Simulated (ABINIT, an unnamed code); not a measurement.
# A GW chain in ABINIT: AlAs (F-43m), part 3 of 3

Wanted: ground state, empty states, screening and self-energy for AlAs (F-43m).

ABINIT 10.8.3.22 (patched build); LDA and many-body steps on it, plane waves. Known limits of the many-body steps: not at the basis limit; exchange with frozen shells missing; no spin-orbit coupling; coarse k mesh.

So far. Step 4 (Empty states on the mesh, 4×4×4 mesh, 35 bands): On this mesh the gap is 1.351 eV. Step 5 (Screening, 4×4×4 mesh, 31 bands, screening to 98 eV): Local fields lower ε∞ by 11 %. On a Γ-centred mesh this coarse the value itself is usually too large, while a short band sum pulls it down.

## Step 6: Self-energy, 4×4×4 mesh, 31 bands, screening to 98 eV

The self-energy is evaluated for the states that the input lists, and the levels follow from it, in one-shot runs by the linearised quasiparticle equation.

This step: G0W0 on LDA, plane waves, norm-conserving pseudopotentials.

The input, run.abi:

```
acell 3*1.0 Angstrom
rprim 
  0.000000000000 2.830400000000 2.830400000000
  2.830400000000 0.000000000000 2.830400000000
  2.830400000000 2.830400000000 -0.000000000000
ntypat 2
znucl 13 33
natom 2
typat 1 2
xred 
  0.000000000000 0.000000000000 0.000000000000
  0.250000000000 0.250000000000 0.250000000000
pp_dirpath "pseudos"
pseudos "Al.upf, As.upf"
ecut 34
ngkpt 4 4 4
nshiftk 1
shiftk 0 0 0
kptopt 1
chksymbreak 0
istwfk *1
occopt 1
irdwfk 1
optdriver 4
nband 31
gwcalctyp 0
ecutsigx 34
symsigma 1
nkptgw 2
kptgw 
  0.0000000000 0.0000000000 0.0000000000
  0.5000000000 0.5000000000 0.0000000000
bdgw 
  7 13
  8 11
ecuteps 3.6
irdscr 1
ppmodel 1
indata_prefix "in"
outdata_prefix "out"
tmpdata_prefix "tmp"
```

Started as:

```bash
$ abinit run.abi > log
```

Numbers of over 12 decimals in the logs are rounded to 6 here.

What it wrote:

```text
.Version 10.8.3.22 of ABINIT. v10.8.2 released Aug 2026.

 Symmetries : space group F-4 3 m (#216); Bravais cF (face-center cubic)
[... echo of the input left out ...]
== DATASET  1 ==================================================================
-   mpi_nproc: 1, omp_nthreads: -1 (-1 if OMP is not activated)

--- !DatasetInfo
iteration_state: {dtset: 1, }
dimensions: {natom: 2, nkpt: 8, mband: 31, nsppol: 1, nspinor: 1, nspden: 1, mpw: 2914, }
cutoff_energies: {ecut:  34.0, pawecutdg:  -1.0, }
electrons: {nelect:   1.80000000E+01, charge:   0.00000000E+00, occopt:   1.00000000E+00, tsmear:   1.00000000E-02, }

 SIGMA: Calculation of the GW corrections

 Based on a program developped by R.W. Godby, V. Olevano, G. Onida, and L. Reining.
 Incorporated in ABINIT by V. Olevano, G.-M. Rignanese, and M. Torrent.
.Using double precision arithmetic ; gwpc =  8

[... cell and pseudopotentials left out ...]
--------------------------------------------------------------------------------

 ==== K-mesh for the wavefunctions ====
 Number of points in the irreducible wedge :     8
[... list of points left out ...]
 Together with 24 symmetry operations and time-reversal symmetry
 yields    64 points in the full Brillouin Zone.

 ==== Q-mesh for screening function ====
 Number of points in the irreducible wedge :     8
[... list of points left out ...]
 Together with 24 symmetry operations and time-reversal symmetry
 yields    64 points in the full Brillouin Zone.

 vcoul_init : cutoff-mode = AUXILIARY_FUNCTION
 q-points for optical limit:   1
     1)      0.000010    0.000020    0.000030
 setmesh: FFT mesh size selected  =    40x   40x   40
          total number of points  =        64000

 Number of electrons calculated from density =   18.0000; Expected =   18.0000
 average of density, n =  0.058817
 r_s =    1.5952
 omega_plasma =   23.3941 [eV]

 === KS Band Gaps ===
  >>>> For spin  1
   Minimum direct gap =   1.8347 [eV], located at k-point      :   0.0000  0.0000  0.0000
   Fundamental gap    =   1.3509 [eV], Top of valence bands at :   0.0000  0.0000  0.0000
                                       Bottom of conduction at :   0.5000  0.5000  0.0000
 SIGMA fundamental parameters:
 PLASMON POLE MODEL  1
 number of plane-waves for SigmaX                 2891
 number of plane-waves for SigmaC and W            113
 number of plane-waves for wavefunctions          2891
 number of bands                                    31
 number of independent spin polarizations            1
 number of spinorial components                      1
 number of k-points in IBZ                           8
 number of q-points in IBZ                           8
 number of symmetry operations                      24
 number of k-points in BZ                           64
 number of q-points in BZ                           64
 number of frequencies for dSigma/dE                 9
 frequency step for dSigma/dE [eV]                0.25
 number of omega for Sigma on real axis              0
 max omega for Sigma on real axis  [eV]           0.00
 zcut for avoiding poles [eV]                     0.10

 EPSILON^-1 parameters (SCR file):
 dimension of the eps^-1 matrix on file            113
 dimension of the eps^-1 matrix used               113
 number of plane-waves for wavefunctions          2891
 number of bands                                    31
 number of q-points in IBZ                           8
 number of frequencies                               2
 number of real frequencies                          1
 number of imag frequencies                          1

 matrix elements of self-energy operator (all in [eV])

 Perturbative Calculation

--- !SelfEnergy_ee
iteration_state: {dtset: 1, }
kpoint     : [   0.000,    0.000,    0.000, ]
spin       : 1
KS_gap     :    1.835
QP_gap     :    2.868
Delta_QP_KS:    1.033
data: !SigmaeeData |
     Band     E0 <VxcDFT>   SigX SigC(E0)      Z dSigC/dE  Sig(E)    E-E0       E
        7   3.709 -12.770 -15.317   2.111   0.787  -0.271 -13.113  -0.343   3.366
        8   3.709 -12.770 -15.317   2.111   0.787  -0.271 -13.113  -0.343   3.366
        9   3.709 -12.770 -15.317   2.111   0.787  -0.271 -13.113  -0.343   3.366
       10   5.544 -11.842  -7.656  -3.316   0.794  -0.260 -11.152   0.691   6.234
       11   7.973  -9.499  -4.835  -3.812   0.788  -0.269  -8.828   0.671   8.644
       12   7.973  -9.499  -4.835  -3.812   0.788  -0.269  -8.828   0.671   8.644
       13   7.973  -9.499  -4.835  -3.812   0.788  -0.269  -8.828   0.671   8.644

--- !SelfEnergy_ee
iteration_state: {dtset: 1, }
kpoint     : [   0.500,    0.500,    0.000, ]
spin       : 1
KS_gap     :    3.523
QP_gap     :    4.498
Delta_QP_KS:    0.974
data: !SigmaeeData |
     Band     E0 <VxcDFT>   SigX SigC(E0)      Z dSigC/dE  Sig(E)    E-E0       E
        8   1.536 -11.442 -14.619   2.548   0.773  -0.294 -11.928  -0.486   1.050
        9   1.536 -11.442 -14.619   2.548   0.773  -0.294 -11.928  -0.486   1.050
       10   5.060  -8.534  -4.576  -3.350   0.802  -0.246  -8.046   0.488   5.548
       11   5.922  -9.156  -5.076  -3.308   0.800  -0.250  -8.538   0.618   6.540

== END DATASET(S) ==============================================================
================================================================================

 -outvars: echo values of variables after computation  --------
           etotal      0.0000000000E+00
            nband          31
             nkpt           8
          spgroup         216
 [... the other variables as echoed above ...]

 Calculation completed.
```

This step gave:

| Quantity | Value |
| --- | --- |
| G0W0 gap on the points computed | 2.182 eV |
| starting gap on the mesh | 1.351 eV |
| k of the valence top | 0, 0, 0 |
| k of the conduction bottom | 0.5, 0.5, 0 |
| Z at the valence top | 0.787 |
| Z at the conduction bottom | 0.802 |
| least direct G0W0 gap on the computed points | 2.868 eV |

The gap on the mesh goes from 1.35 eV to 2.18 eV, a correction of +0.83 eV.

Limits: finite bands, cutoff and mesh; exchange with frozen shells missing; no spin-orbit coupling; coarse k mesh. v1 is the top filled band, c1 the lowest empty one. Levels before and after the correction, in eV, zero at the valence-band top of each column:

|  | conduction bottom | valence top |
| --- | --- | --- |
| Kohn-Sham | 1.35 | 0.00 |
| G0W0 | 2.18 | 0.00 |

|  | level | energy (eV) |
| --- | --- | --- |
| Kohn-Sham | Γ v3-v1 | 0.000 |
| Kohn-Sham | Γ c1 | 1.835 |
| Kohn-Sham | Γ c2-c4 | 4.264 |
| Kohn-Sham | (0.5 0.5 0) v2-v1 | -2.173 |
| Kohn-Sham | (0.5 0.5 0) c1 | 1.351 |
| Kohn-Sham | (0.5 0.5 0) c2 | 2.213 |
| G0W0 | Γ v3-v1 | 0.000 |
| G0W0 | Γ c1 | 2.868 |
| G0W0 | Γ c2-c4 | 5.278 |
| G0W0 | (0.5 0.5 0) v2-v1 | -2.316 |
| G0W0 | (0.5 0.5 0) c1 | 2.182 |
| G0W0 | (0.5 0.5 0) c2 | 3.174 |

## Step 8: Results

* LDA gap: 1.35 eV, indirect
* G0W0 gap on the mesh: 2.18 eV
* GW settings: 4×4×4 mesh, 31 bands, screening to 98 eV, Godby-Needs plasmon pole
* known limits: not at the basis limit; exchange with frozen shells missing; no spin-orbit coupling; coarse k mesh

G0W0 moves the gap on the mesh from 1.35 eV to 2.18 eV (+0.83 eV), with Z of 0.79 and 0.80 at the edges. Local fields lower the RPA ε∞ on this mesh from 17.53 to 15.61; a Γ-centred mesh this coarse tends to raise both, most where the direct gap is narrow, while a short band sum lowers them. Only 2 of the mesh's irreducible points were corrected, so a valley elsewhere could overtake. The dearest step here is «bands along the symmetry lines». Against experiment, by G0W0@LDA: the direct gap of 2.87 eV lies −0.15 eV from the measured 3.018 eV (direct, 300 K, quoted 2023). An exciton line or allowed optical edge lies below the quasiparticle gap by the binding energy; a forbidden edge can push the onset above it. The calculation has static nuclei and no excitons; a measured gap holds zero-point and thermal motion, which mostly lowers it. Bands and cutoff are finite, so the gap is not at the basis limit. The miss can reach some tenths of an eV and take either sign; the mesh is an error of its own. In the G0W0 run levels were corrected at 2 k points alone, so a gap called «on the mesh» is the least over those, and an edge elsewhere would be missed. The 4×4×4 mesh is coarse for this cell, which bears on the long-range parts of exchange and screening. The norm-conserving file of at least one element keeps a d shell over frozen s and p shells of the same row. Exchange with those shells is missing from the self-energy, an error of 0.3 to 0.9 eV in cases checked, whose sign depends on which edge lies on those atoms. The many-body steps are scalar-relativistic: spin-orbit coupling is not in them.

[Paths, hosts, dates, memory and timing lines, banners, echoed tables and standing remarks are left out of the program output.]

[Logs are printed without paths, hosts, clocks, repeated set-up lines and the standing remarks that a program may print on its own settings, such as how far it seeks lower states.]

[Runs of the session that timed out or met a known fault of the program may be left out.]

[Hosts, paths, dates, database ids (printed as entryN), source tags and the programs' standing remarks are cut or masked in the printed files.]

[G0W0 gaps are taken among the corrected bands and points alone; a level outside them can change the order at an edge.]

[Where the unnamed code stands beside ABINIT at settings called matched, ABINIT's density can come from a denser mesh and the files from another edition; pairs whose starting gaps differed by over 0.03 eV were left out, so agreement reads better than it is.]
